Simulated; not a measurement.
# LiPtF6: which magnetic order is lowest

Aim: find out whether LiPtF6 carries moments, and which collinear order costs least.

Program: an electronic-structure code. Level of theory: LDA with U = 1.5 eV on Pt d; plane-wave spin-polarised DFT, collinear, default PAW files, self-consistent single point. Results are calculated unless marked as measured.

## Step 1: The starting structure

It takes space group R-3 (No. 148, trigonal). Conventional cell: a = 4.920 Å, b = 4.920 Å, c = 13.498 Å, α = 90.00°, β = 90.00°, γ = 120.00°. Li has 6 F at 1.98 Å nearest. Nearest to Pt lie 6 F at 1.91 Å. F has 1 Pt at 1.91 Å and 1 Li at 1.98 Å nearest. Farther neighbours and most contacts between anions are not listed.

Coordinates:

```cif
data_structure
_symmetry_space_group_name_H-M 'R-3:H'
_symmetry_Int_Tables_number 148
_cell_length_a 4.9200
_cell_length_b 4.9200
_cell_length_c 13.4981
_cell_angle_alpha 90.000
_cell_angle_beta 90.000
_cell_angle_gamma 120.000
_cell_volume 282.97
loop_
_atom_site_label
_atom_site_type_symbol
_atom_site_symmetry_multiplicity
_atom_site_Wyckoff_symbol
_atom_site_fract_x
_atom_site_fract_y
_atom_site_fract_z
_atom_site_occupancy
Li1 Li 3 b 0.33333 0.66667 0.16667 1
Pt1 Pt 3 a 0.00000 0.00000 0.00000 1
F1 F 18 f 0.99043 0.63877 0.25115 1
```

## Step 2: Order 1, typed as ferro +

The first start has every moment pointing the same way.

Contents of input.yaml:

```yaml
crystal:
  lattice:
    - [2.4600153177, 1.4202905059, 4.4993578385]
    - [-2.4600153177, 1.4202905059, 4.4993578385]
    - [0.0, -2.8405810118, 4.4993578385]
  atoms:
    - { symbol: Li, position: [0.5, 0.5, 0.5] }
    - { symbol: Pt, position: [0.0, 0.0, 0.0], spin: 1.0 }
    - { symbol: F, position: [0.38761619, 0.1005187, 0.75841737] }
    - { symbol: F, position: [0.75841737, 0.38761619, 0.1005187] }
    - { symbol: F, position: [0.1005187, 0.75841737, 0.38761619] }
    - { symbol: F, position: [0.61238381, 0.8994813, 0.24158263] }
    - { symbol: F, position: [0.24158263, 0.61238381, 0.8994813] }
    - { symbol: F, position: [0.8994813, 0.24158263, 0.61238381] }
magnetization:
  spin_polarized: true
kpoints:
  mp_grid: { grid: [8, 8, 8] }
hamiltonian:
  xc: lda
  hubbard:
    sites: [{ species: Pt, l: d, u_eff: 1.5 }]
    projectors: ortho-atomic
scf:
  occupations: { method: fermi_dirac, width: 0.02 }
checkpoint:
  write: ground.run
  compress: false
  write_wavefunctions: false
  write_every: 100000
```

Launch:

```bash
$ dft run input.yaml --threads 4 --pin off --max-ram 8192MiB --backend cpu --events-out ev --progress --plain --runs-dir out
```

Numbers of over 12 decimals in the logs are rounded to 6 here.

The log of the run:

```text
Engine: dft, aarch64-unknown-linux-gnu
Pseudopotentials: kind: paw
Pseudopotential: Li, paw, valence charge 3, recommended cutoff 420 eV (normal), Li.paw
Pseudopotential: Pt, paw, valence charge 18, recommended cutoff 420 eV (normal), Pt.paw
Pseudopotential: F, paw, valence charge 7, recommended cutoff 420 eV (normal), F.paw
Functional definition: SPW92
  exchange = slater_x
  correlation = pw_c
Crystal: 8 atoms, lattice volume = 94.323 Å³
Basis set: ecut = 420 eV, 1857 PW (Γ)
Bands: 40, of which v1, the nominal top of the filled ones, is band 32 counted from 1 (31 counted from 0)
Symmetry: 6 space group operations
Space group: R-3 (ITA 148), of the structure as read, at distance tolerance 4.6e-5 Å
Magnetic group: BNS 148.17 (UNI 1247), of the structure as read, at distance tolerance 4.6e-5 Å
k-points: 90 of 512
Non-local potential: Li, projectors of the file, l = 0: 3, l = 1: 2, l = 2: 1
Non-local potential: Pt, projectors of the file, l = 0: 3, l = 1: 2, l = 2: 2, l = 3: 1
Non-local potential: F, projectors of the file, l = 0: 2, l = 1: 2, l = 2: 1
PAW form: soft (Blöchl's): semilocal exchange-correlation on the pseudo side does not see the compensation charge
PAW frozen core: Pt, regenerated for the run's functional, and the local potential with it (the file was generated under x = pbe(κ = 0.804, μ = 0.219515), c = pbe(β = 0.066725))
PAW frozen core: F, regenerated for the run's functional, and the local potential with it (the file was generated under x = pbe(κ = 0.804, μ = 0.219515), c = pbe(β = 0.066725))
PAW one-centre angular grid: Li, 110 points (default); XC on 64 Gauss nodes
PAW one-centre angular grid: Pt, 590 points (default); XC on 64 Gauss nodes
PAW one-centre angular grid: F, 110 points (default); XC on 64 Gauss nodes
Initial density: superposition of atomic densities (chi_scale 0.1, normalization cell, long waves kept (reshape's long-wave potential 0.12 eV rms))
Starting moments: Σ|m| = 1 μB on 1 of 8 sites
Initial wavefunctions: pseudopotential atomic-orbital guess
Functional: x = slater, c = lda
SCF iter   1: F=—  HF=-17206.452702 eV  |F-HF|=—  |Δ(HF+E_count)|=         —  Δρ=7.51e-2 (↑5.31e-2 ↓7.51e-2)  dr2=9.61e0  dr2_m=3.66e-1  M=0.676 μB ∫|m|=0.704 μB  β_m=0.30  ethr=3.10e-3  ⟨swp⟩=6.1  Hψ=28913  notcnv=0
preconditioner: auto → Kerker (q_TF=auto, 2.551 Å⁻¹)  [metal: Δε(μ)=0.004 eV  Ē_g=16.423 eV  σ=0.020 eV  W_gap=0.04  n_scr=20 (ndim 8)  ℏωp=27.8 eV  f_vac=0.070  D(μ)=6.47/eV (n_scr^D=64)]
spin=Collinear: Kerker preconditioning applied to the charge; magnetization (m = ρ↑ − ρ↓) channel mixes plain (no charge-response kernel on spin).
SCF iter   2: F=—  HF=-17204.924347 eV  |F-HF|=—  |Δ(HF+E_count)|=    1.53e0  Δρ=3.61e-2 (↑3.26e-2 ↓3.61e-2)  dr2=1.50e0  dr2_m=1.50e-1  M=0.940 μB ∫|m|=0.956 μB  β_m=0.30  ethr=3.10e-3  ⟨swp⟩=2.4  Hψ=13670  notcnv=0  defer=505
SCF iter   3: F=—  HF=-17204.824948 eV  |F-HF|=—  |Δ(HF+E_count)|=   9.94e-2  Δρ=2.14e-2 (↑2.14e-2 ↓1.52e-2)  dr2=3.36e-1  dr2_m=6.62e-2  M=0.997 μB ∫|m|=1.009 μB  β_m=0.30  ethr=2.39e-3  ⟨swp⟩=2.0  Hψ=9640  notcnv=0  defer=500
SCF iter   4: F=—  HF=-17204.894134 eV  |F-HF|=—  |Δ(HF+E_count)|=   6.92e-2  Δρ=7.63e-3 (↑7.61e-3 ↓7.63e-3)  dr2=7.65e-2  dr2_m=3.58e-2  M=0.998 μB ∫|m|=1.009 μB  β_m=0.30  ethr=5.33e-4  ⟨swp⟩=2.0  Hψ=13414  notcnv=0  defer=500
SCF iter   5: F=—  HF=-17204.930535 eV  |F-HF|=—  |Δ(HF+E_count)|=   3.64e-2  Δρ=5.69e-3 (↑5.37e-3 ↓5.69e-3)  dr2=3.77e-2  dr2_m=2.13e-2  M=0.999 μB ∫|m|=1.009 μB  β_m=0.30  ethr=1.21e-4  ⟨swp⟩=2.0  Hψ=7646  notcnv=0  defer=500
SCF iter   6: F=—  HF=-17204.943367 eV  |F-HF|=—  |Δ(HF+E_count)|=   1.28e-2  Δρ=5.21e-3 (↑3.51e-3 ↓5.21e-3)  dr2=1.08e-2  dr2_m=1.33e-2  M=0.999 μB ∫|m|=1.010 μB  β_m=0.30  ethr=5.98e-5  ⟨swp⟩=2.5  Hψ=12777  notcnv=0  defer=500
SCF iter   7: F=—  HF=-17204.958113 eV  |F-HF|=—  |Δ(HF+E_count)|=   1.47e-2  Δρ=4.30e-3 (↑4.30e-3 ↓1.82e-3)  dr2=1.23e-2  dr2_m=6.76e-3  M=0.999 μB ∫|m|=1.011 μB  β_m=1.00  ethr=1.72e-5  ⟨swp⟩=2.0  Hψ=13220  notcnv=0  defer=500
SCF iter   8: F=—  HF=-17204.963329 eV  |F-HF|=—  |Δ(HF+E_count)|=   5.22e-3  Δρ=7.91e-4 (↑7.91e-4 ↓7.15e-4)  dr2=4.46e-4  dr2_m=3.11e-4  M=0.999 μB ∫|m|=1.014 μB  β_m=0.30  ethr=1.72e-5  ⟨swp⟩=2.5  Hψ=12236  notcnv=0  defer=502
SCF iter   9: F=—  HF=-17204.966874 eV  |F-HF|=—  |Δ(HF+E_count)|=   3.55e-3  Δρ=5.83e-4 (↑5.83e-4 ↓5.77e-4)  dr2=9.26e-5  dr2_m=2.62e-4  M=0.999 μB ∫|m|=1.014 μB  β_m=0.30  ethr=7.07e-7  ⟨swp⟩=2.0  Hψ=12338  notcnv=0  defer=502
Mixer restart at iter 9: flushing history
spin-set hold released at iteration 9 (site moments contracting): the magnetisation degrees of freedom join the quasi-Newton model from the next iteration; the mixer history was flushed
[...]
SCF iter  14: F=—  HF=-17204.970663 eV  |F-HF|=—  |Δ(HF+E_count)|=   3.29e-7  Δρ=1.34e-5 (↑7.55e-6 ↓1.34e-5)  dr2=5.65e-7  dr2_m=1.79e-8  M=0.999 μB ∫|m|=1.016 μB  β_m=0.95  ethr=3.04e-9  ⟨swp⟩=2.0  Hψ=10367  notcnv=0  defer=502
iter 15 did not close the SCF: its close was put off for a magnetic moment that had not settled (scf_convergence_deferred on its scf_iter line)
SCF iter  15: F=-17204.970662 eV  HF=-17204.970662 eV  |F-HF|=3.91e-8  |Δ(HF+E_count)|=   1.06e-7  Δρ=3.85e-6 (↑2.93e-6 ↓3.85e-6)  dr2=8.81e-8  dr2_m=1.60e-9  M=0.999 μB ∫|m|=1.016 μB  β_m=0.97  ethr=1.59e-10  ⟨swp⟩=1.0  Hψ=16276  notcnv=0
SCF iter  16: F=-17204.970662 eV  HF=-17204.970662 eV  |F-HF|=2.27e-9  |Δ(HF+E_count)|=   2.01e-8  Δρ=1.48e-6 (↑7.95e-7 ↓1.48e-6)  dr2=6.23e-9  dr2_m=3.80e-10  M=0.999 μB ∫|m|=1.016 μB  ethr=1.40e-10  ⟨swp⟩=1.0  Hψ=20442  notcnv=0
SCF 1 converged in 16 iterations: F = -17204.970662 eV  dr2 = 6.23e-9
  greatest PAW one-centre occupation: 1.000 electrons in one spin orbital (limit 2), on the Li atom at site 0 (counted from 0), in its partial waves of l = 0
Initial density: read from a saved state, or passed on in memory by an earlier SCF of this step, an earlier step, the calling program or the single point that the run made first
Starting moments: Σ|m| = 1 μB on 1 of 8 sites; this step starts from the density that it was given
SCF iter   1: F=—  HF=-17204.713190 eV  |F-HF|=—  |Δ(HF+E_count)|=         —  Δρ=2.26e-2 (↑9.21e-6 ↓2.26e-2)  dr2=2.07e-1  dr2_m=1.10e-1  M=1.000 μB ∫|m|=1.027 μB  ethr=1.59e-6  ⟨swp⟩=1.0  Hψ=50851  notcnv=0
preconditioner: auto → Resta (q_TF=auto, 2.551 Å⁻¹)  ε∞=3.8  [insulator: Δε(μ)=0.241 eV  Ē_g=16.764 eV  σ=0.020 eV  W_gap=0.99  n_scr=20 (ndim 8)  ℏωp=27.8 eV  f_vac=0.121  D(μ)=0.00/eV (n_scr^D=0)  ε∞_Penn≈3.8]
spin=Collinear: Resta preconditioning applied to the charge; magnetization (m = ρ↑ − ρ↓) channel mixes plain (no charge-response kernel on spin).
SCF iter   2: F=—  HF=-17204.969809 eV  |F-HF|=—  |Δ(HF+E_count)|=         —  Δρ=2.00e-3 (↑1.34e-3 ↓2.00e-3)  dr2=3.10e-3  dr2_m=5.60e-4  M=1.000 μB ∫|m|=1.016 μB  ethr=1.59e-6  ⟨swp⟩=1.0  Hψ=26992  notcnv=0
preconditioner: auto → Kerker (q_TF=auto, 2.551 Å⁻¹)  [metal: Δε(μ)=0.006 eV  Ē_g=16.758 eV  σ=0.020 eV  W_gap=0.07  n_scr=20 (ndim 8)  ℏωp=27.8 eV  f_vac=0.121  D(μ)=5.35/eV (n_scr^D=58)]
spin=Collinear: Kerker preconditioning applied to the charge; magnetization (m = ρ↑ − ρ↓) channel mixes plain (no charge-response kernel on spin).
SCF iter   3: F=—  HF=-17204.970661 eV  |F-HF|=—  |Δ(HF+E_count)|=   8.53e-4  Δρ=2.24e-4 (↑3.69e-5 ↓2.24e-4)  dr2=2.12e-5  dr2_m=1.02e-5  M=0.999 μB ∫|m|=1.016 μB  ethr=1.59e-6  ⟨swp⟩=1.0  Hψ=17039  notcnv=0
SCF iter   4: F=—  HF=-17204.970662 eV  |F-HF|=—  |Δ(HF+E_count)|=   9.80e-7  Δρ=3.90e-6 (↑1.59e-6 ↓3.90e-6)  dr2=4.62e-9  dr2_m=4.04e-9  M=0.999 μB ∫|m|=1.016 μB  ethr=1.59e-10  ⟨swp⟩=2.0  Hψ=20220  notcnv=0
SCF iter   5: F=-17204.970662 eV  HF=-17204.970662 eV  |F-HF|=9.46e-11  |Δ(HF+E_count)|=   5.65e-9  Δρ=3.01e-7 (↑3.01e-7 ↓2.65e-7)  dr2=1.16e-10  dr2_m=5.49e-12  M=0.999 μB ∫|m|=1.016 μB  ethr=7.34e-12  ⟨swp⟩=1.0  Hψ=20694  notcnv=0
SCF iter   6: F=-17204.970662 eV  HF=-17204.970662 eV  |F-HF|=9.09e-11  |Δ(HF+E_count)|=  3.64e-12  Δρ=3.01e-7 (↑3.01e-7 ↓2.65e-7)  dr2=1.16e-10  dr2_m=5.51e-12  M=0.999 μB ∫|m|=1.016 μB  ethr=1.00e-12  ⟨swp⟩=1.0  Hψ=20920  notcnv=0
SCF 2 converged in 6 iterations: F = -17204.970662 eV  dr2 = 1.16e-10
an SCF from another whole filling of 1 corrected shell (2 electrons), with the run's symmetry operations kept, reached no lower state that the run goes on to. This is no proof of a minimum. Whole fillings of corrected shells: 1 of 1 tried, 0 with no close
SCF converged after 16 iterations
Magnetization: 0.9995 μB (31.9997 up, 31.0003 down)
Absolute magnetization: 1.0166 μB (∫|ρ↑−ρ↓|, with the PAW one-centre terms)
Spin contamination: 0.0003 ħ² per cell (⟨S²⟩ above its minimum at these occupations)
Per-site moments (μB) at R_I (Å): [(-4.883992890497392e-5, 0.818154), (0.310098, 0.786190), (0.091336, 0.786190), (0.091336, 0.786190), (0.091336, 0.786190), (0.091336, 0.786190), (0.091336, 0.786190), (0.091336, 0.786190)]
Free energy (F): -17204.970662 eV
Harris-Foulkes:  -17204.970662 eV  (|F-HF|=2.27e-9)
Internal energy: -17204.962968 eV  (E = F + TS)
E sigma→0 (E₀):  -17204.966815 eV
Entropy (-TS):   -0.007695 eV (-0.962 meV/atom)
Fermi energy:    2.665460 eV
--- Per-component energies (eV) ---
  E_band       = -827.285801
  E_kinetic    = 1873.252011
  E_local      = -6618.045605  (includes V_loc(G=0)·N_el)
  E_nonlocal   = 626.490791
  E_hartree    = 2454.259861
  E_xc         = -731.349489
  E_vxc        = -912.409750  (∫ρ·V_xc dr)
  E_hubbard    = 1.026736  (on-site DFT+U / exact-exchange correction)
  E_vhub       = -3.570995  (the Hubbard potential's part of the band-sum identity)
  E_paw        = -10316.310751  (= ΣΔE_a)
  E_vpaw       = -701.533161  (= ΣTr[D̂ρ^β])
  E_aug_tail   = 0.011922  (compensation charges beyond the density's cutoff)
  E_ewald      = -4495.441823
  E_core_change = 1.143380  (= ΣΔE_core)
  E_smearing   = -0.007695  (= −TS)
  E_closure    = 0.000000  (closes the sum)
  Σ components = -17204.970662   (vs F -17204.970662, Δ=0.00e0)
Occupation matrices written to <dir>
```

The job ended after 68 s (4 threads of Arm Neoverse V1, shared host; peak memory 1.7 GiB; 4.5 min of CPU time).

Site moment by atom:

| atom | site moment (μB) |
| --- | --- |
| Li1 | 0.000 |
| Pt2 | 0.310 |
| F3 | 0.091 |
| F4 | 0.091 |
| F5 | 0.091 |
| F6 | 0.091 |
| F7 | 0.091 |
| F8 | 0.091 |

The run ends ferromagnetic, with moments up to 0.310 μB.

## Step 3: Order 2, typed as antiferro q=(0,1/2,1/2) +−

Wavevectors q are in fractions of the reciprocal vectors of the first cell as typed.

Now an order with opposed moments, at the same cutoff and smearing.

To compare like with like, the orbital state of the lowest run so far is carried over.

The cell is doubled to 16 atoms to hold this order.

Contents of input.yaml:

```yaml
crystal:
  lattice:
    - [2.4600153177, 1.4202905059, 4.4993578385]
    - [-4.9200306354, 2.8405810118, 8.998715677]
    - [-2.4600153177, -1.4202905059, 8.998715677]
  atoms:
    - { symbol: Li, position: [0.5, 0.0, 0.5] }
    - { symbol: Li, position: [0.5, 0.5, 0.5] }
    - { symbol: Pt, position: [0.0, 0.0, 0.0], spin: 1.0 }
    - { symbol: Pt, position: [0.0, 0.5, 0.0], spin: -1.0 }
    - { symbol: F, position: [0.38761619, 0.671050665, 0.75841737] }
    - { symbol: F, position: [0.38761619, 0.171050665, 0.75841737] }
    - { symbol: F, position: [0.75841737, 0.143548745, 0.1005187] }
    - { symbol: F, position: [0.75841737, 0.643548745, 0.1005187] }
    - { symbol: F, position: [0.1005187, 0.18540059, 0.38761619] }
    - { symbol: F, position: [0.1005187, 0.68540059, 0.38761619] }
    - { symbol: F, position: [0.61238381, 0.328949335, 0.24158263] }
    - { symbol: F, position: [0.61238381, 0.828949335, 0.24158263] }
    - { symbol: F, position: [0.24158263, 0.856451255, 0.8994813] }
    - { symbol: F, position: [0.24158263, 0.356451255, 0.8994813] }
    - { symbol: F, position: [0.8994813, 0.81459941, 0.61238381] }
    - { symbol: F, position: [0.8994813, 0.31459941, 0.61238381] }
magnetization:
  spin_polarized: true
kpoints:
  mp_grid: { grid: [8, 4, 8] }
hamiltonian:
  xc: lda
  hubbard:
    occupation_matrices:
      a1_more:
        matrix:
          - [0.9891, 0.0, 0.0, 0.0, 0.0]
          - [0.0, 0.6531, 0.0, -0.2344, -0.0413]
          - [0.0, 0.0, 0.6531, -0.0413, 0.2344]
          - [0.0, -0.2344, -0.0413, 0.8221, 0.0]
          - [0.0, -0.0413, 0.2344, 0.0, 0.8221]
      a1_less:
        matrix:
          - [0.8004, 0.0, 0.0, 0.0, 0.0]
          - [0.0, 0.619, 0.0, -0.1954, -0.0297]
          - [0.0, 0.0, 0.619, -0.0297, 0.1954]
          - [0.0, -0.1954, -0.0297, 0.7606, 0.0]
          - [0.0, -0.0297, 0.1954, 0.0, 0.7606]
    sites:
      - { site: 2, l: d, u_eff: 1.5, starting_ns: [{ spin: up, occupation_matrix: a1_more }, { spin: down, occupation_matrix: a1_less }] }
      - { site: 3, l: d, u_eff: 1.5, starting_ns: [{ spin: up, occupation_matrix: a1_less }, { spin: down, occupation_matrix: a1_more }] }
    projectors: ortho-atomic
scf:
  occupations: { method: fermi_dirac, width: 0.02 }
  lower_state_search: "off"
checkpoint:
  write: ground.run
  compress: false
  write_wavefunctions: false
  write_every: 100000
```

The log of the run:

```text
basis.fft_grid_basis auto: the FFT boxes are laid along the combinations [[1, 0, 0], [0, 1, -1], [-1, 0, 1]] of the cell's own vectors, 5.321, 4.920 and 7.247 Å long. The dense box has 36×36×50 points. Along the cell's own vectors, as sized, it would have 36×72×64, 2.56 times as many. basis.fft_grid_basis: typed keeps the cell's own vectors: state it where this run's energies or levels are differenced outside the engine with another run's, or held beside a run that keeps those vectors.
[...]
Crystal: 16 atoms, lattice volume = 188.646 Å³
Basis set: ecut = 420 eV, 3689 PW (Γ), FFT grids on a1, a2−a3, −a1+a3
Bands: 80, of which v1, the nominal top of the filled ones, is band 63 counted from 1 (62 counted from 0)
Symmetry: 2 space group operations
[...]
k-points: 132 of 256
[...]
Starting moments: Σ|m| = 2 μB on 2 of 16 sites
Starting magnetic order: antiferromagnet; a translation exchanges its spin sublattices: spin-degenerate at every k-point
[...]
SCF iter   1: F=—  HF=-34413.450358 eV  |F-HF|=—  |Δ(HF+E_count)|=         —  Δρ=6.32e-2 (↑6.32e-2 ↓6.32e-2)  dr2=1.66e1  dr2_m=7.81e-1  M=0.000 μB ∫|m|=0.895 μB  β_m=0.30  ethr=3.10e-3  ⟨swp⟩=6.0  Hψ=39137  notcnv=0  defer=231
[...]
SCF iter  20: F=-34409.898709 eV  HF=-34409.898709 eV  |F-HF|=2.24e-9  |Δ(HF+E_count)|=   1.25e-9  Δρ=1.06e-6 (↑1.06e-6 ↓1.06e-6)  dr2=3.35e-9  dr2_m=6.07e-10  M=0.000 μB ∫|m|=1.340 μB  ethr=1.44e-11  ⟨swp⟩=1.0  Hψ=26913  notcnv=0
SCF 1 converged in 20 iterations: F = -34409.898709 eV  dr2 = 3.35e-9
[...]
SCF converged after 20 iterations
Magnetization: 0.0000 μB (63.0000 up, 63.0000 down)
Absolute magnetization: 1.3410 μB (∫|ρ↑−ρ↓|, with the PAW one-centre terms)
[...]
Per-site moments (μB) at R_I (Å): [(0.000168739, 0.818154), (-0.000168739, 0.818154), (0.220230, 0.786190), (-0.220230, 0.786190), (-0.064084, 0.786190), (0.064084, 0.786190), (0.037450, 0.786190), (-0.037450, 0.786190), (-0.065429, 0.786190), (0.065429, 0.786190), (-0.064084, 0.786190), (0.064084, 0.786190), (0.037450, 0.786190), (-0.037450, 0.786190), (-0.065429, 0.786190), (0.065429, 0.786190)]
Free energy (F): -34409.898709 eV
[...]
Internal energy: -34409.877005 eV  (E = F + TS)
E sigma→0 (E₀):  -34409.887857 eV
Entropy (-TS):   -0.021705 eV (-1.357 meV/atom)
Fermi energy:    2.641521 eV
[...]
--- Specified on-site occupations, and those of the state reported ---
  electrons in the specified blocks: 14.9982 specified, 15.0027 found
  site 3 (l=d) ↑: largest change of an orbital's occupation 0.0511; electrons 3.5596 specified, 3.6161 found; spectral distance 0.0595
  site 2 (l=d) ↓: largest change of an orbital's occupation 0.0511; electrons 3.5596 specified, 3.6161 found; spectral distance 0.0595
[...]
Occupation matrices written to <dir>
```

Wall time 62 s (4 threads); peak memory 2.7 GiB; 4.1 min of CPU time.

Site moment by atom:

| atom | site moment (μB) |
| --- | --- |
| Li1 | 0.000 |
| Li2 | 0.000 |
| Pt3 | 0.220 |
| Pt4 | -0.220 |
| F5 | -0.064 |
| F6 | 0.064 |
| F7 | 0.037 |
| F8 | -0.037 |
| F9 | -0.065 |
| F10 | 0.065 |
| F11 | -0.064 |
| F12 | 0.064 |
| F13 | 0.037 |
| F14 | -0.037 |
| F15 | -0.065 |
| F16 | 0.065 |

The run ends antiferromagnetic, with moments up to 0.220 μB, 2.66 meV an atom above the first run in free energy.

## Step 4: Run 3 (antiferro q=(1/2,1/2,1/2) +−)

A self-consistent run from these starting moments shows which magnetic state they lead to.

The shells start from the occupation matrices of the lowest run so far, in the hope that the orders share one orbital state.

The cell is doubled to 16 atoms to hold this order.

This run holds the same structure in another cell (a 5.321 → 10.642 Å, b 10.642 → 9.436 Å, α 27.5 → 30.2°, β 49.8 → 27.5°, γ 55.1 → 27.5°).

input.yaml, the sections that differ from step 3:

```yaml
crystal:
  lattice:
    - [4.9200306354, 2.8405810118, 8.998715677]
    - [0.0, 2.8405810118, 8.998715677]
    - [2.4600153177, -1.4202905059, 8.998715677]
  atoms:
    - { symbol: Li, position: [0.75, 0.5, 0.5] }
    - { symbol: Li, position: [0.25, 0.5, 0.5] }
    - { symbol: Pt, position: [0.0, 0.0, 0.0], spin: 1.0 }
    - { symbol: Pt, position: [0.5, 0.0, 0.0], spin: -1.0 }
    - { symbol: F, position: [0.76434006, 0.1005187, 0.75841737] }
    - { symbol: F, position: [0.26434006, 0.1005187, 0.75841737] }
    - { symbol: F, position: [0.13514124, 0.38761619, 0.1005187] }
    - { symbol: F, position: [0.63514124, 0.38761619, 0.1005187] }
    - { symbol: F, position: [0.47724257, 0.75841737, 0.38761619] }
    - { symbol: F, position: [0.97724257, 0.75841737, 0.38761619] }
    - { symbol: F, position: [0.73565994, 0.8994813, 0.24158263] }
    - { symbol: F, position: [0.23565994, 0.8994813, 0.24158263] }
    - { symbol: F, position: [0.36485876, 0.61238381, 0.8994813] }
    - { symbol: F, position: [0.86485876, 0.61238381, 0.8994813] }
    - { symbol: F, position: [0.02275743, 0.24158263, 0.61238381] }
    - { symbol: F, position: [0.52275743, 0.24158263, 0.61238381] }
kpoints:
  mp_grid: { grid: [4, 8, 8] }
# magnetization, hamiltonian, scf, checkpoint: as in step 3
```

The log of the run:

```text
[...]
Crystal: 16 atoms, lattice volume = 188.646 Å³
Basis set: ecut = 420 eV, 3739 PW (Γ), FFT grids on a1−a3, a2−a3, a3
Bands: 80, of which v1, the nominal top of the filled ones, is band 63 counted from 1 (62 counted from 0)
Symmetry: 6 space group operations
[...]
k-points: 46 of 256
[...]
Starting moments: Σ|m| = 2 μB on 2 of 16 sites
[...]
Free energy (F): -34409.910912 eV
[...]
Internal energy: -34409.890581 eV  (E = F + TS)
E sigma→0 (E₀):  -34409.900747 eV
Entropy (-TS):   -0.020331 eV (-1.271 meV/atom)
Fermi energy:    2.662802 eV
[...]
--- Specified on-site occupations, and those of the state reported ---
  electrons in the specified blocks: 14.9982 specified, 15.0003 found
[...]
Occupation matrices written to <dir>
[key lines of the parts left out:]
SCF converged after 15 iterations
Magnetization: 0.0000 μB (63.0000 up, 63.0000 down)
```

Elapsed: 15 s, on 4 threads; peak memory 1.3 GiB; 59 s of CPU time.

[end of part 1 of 2]

[Logs and program files are shortened in this print: banners, set-up blocks, solver, clock and traceback lines can be left out without a mark of their own.]

[Logs are printed without paths, hosts, clocks, repeated set-up lines and the standing remarks that a program may print on its own settings, such as how far it seeks lower states.]

[Hosts, paths, dates, database ids (printed as entryN), source tags and the programs' standing remarks are cut or masked in the printed files.]

[Where a cell is said to come from a database of computed structures, the database is the Materials Project.]
